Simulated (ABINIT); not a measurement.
PbI2 (P-3m1): ε∞ along x against volume

The cell of PbI2 (P-3m1) is scaled evenly and the response computed anew at each volume, on one mesh. The atoms keep their fractional positions. x, y and z are the Cartesian axes of the input cell.

The structure is trigonal, space group P-3m1 (No. 164). The conventional cell has a = 4.555 Å, b = 4.555 Å, c = 6.977 Å, α = 90.00°, β = 90.00°, γ = 120.00°. Around Pb on site a lie 6 I at 3.21 Å. Around I on site d lie 3 Pb at 3.21 Å.

Method: ABINIT 10.8.3, PBE, independent particles, k-mesh 9×9×5, Lorentzian half width 0.04 eV.

Launch of the response step: `optic optic.abi`. The series took 28.4 min in all, its band step included, on 4 threads of Intel(R) Xeon(R) Processor @ 2.70GHz, on a shared host.

| V/V₀ | V (Å³, primitive cell) | ε∞ along x |
| --- | --- | --- |
| 0.94 | 117.84 | ? |
| 0.97 | 121.60 | 7.487 |
| 1.00 | 125.36 | 7.310 |
| 1.03 | 129.13 | 7.154 |
| 1.06 | 132.89 | 7.016 |

For small changes the quantity should be close to linear in ln V.

Working, on the rows shown:

| x = ln(V/V₀) | y = ε∞ along x |
| --- | --- |
| -0.0304592 | 7.487 |
| 0 | 7.31 |
| 0.0295588 | 7.154 |
| 0.0582689 | 7.016 |

Means: x̄ = 0.014342, ȳ = 7.2417. Σ(x − x̄)(y − ȳ) = -0.02322, Σ(x − x̄)² = 0.004374. Slope = -0.02322 / 0.004374 = -5.308; intercept = ȳ − slope · x̄ = 7.3179. The line misses the rows shown by at most 0.0079.

**Question.** Fill in the last column of the withheld row.

**Answer.** At x = -0.061875 the line gives y = 7.6463. The run gave 7.685, so the extrapolation is off by 0.039, 6 % of the range in the table.

Between the rows on either side of x = 0 the slope is (7.154 − 7.487) / (0.029559 − (-0.030459)) = -5.548. So d ln ε∞/d ln V = -0.76 at V₀: ε∞ rises under slight compression. Excitons are left out and so are local fields. The values come from a sum over the points of one k-mesh and carry its error, which grows as the direct gap shrinks. Spin-orbit coupling is left out.
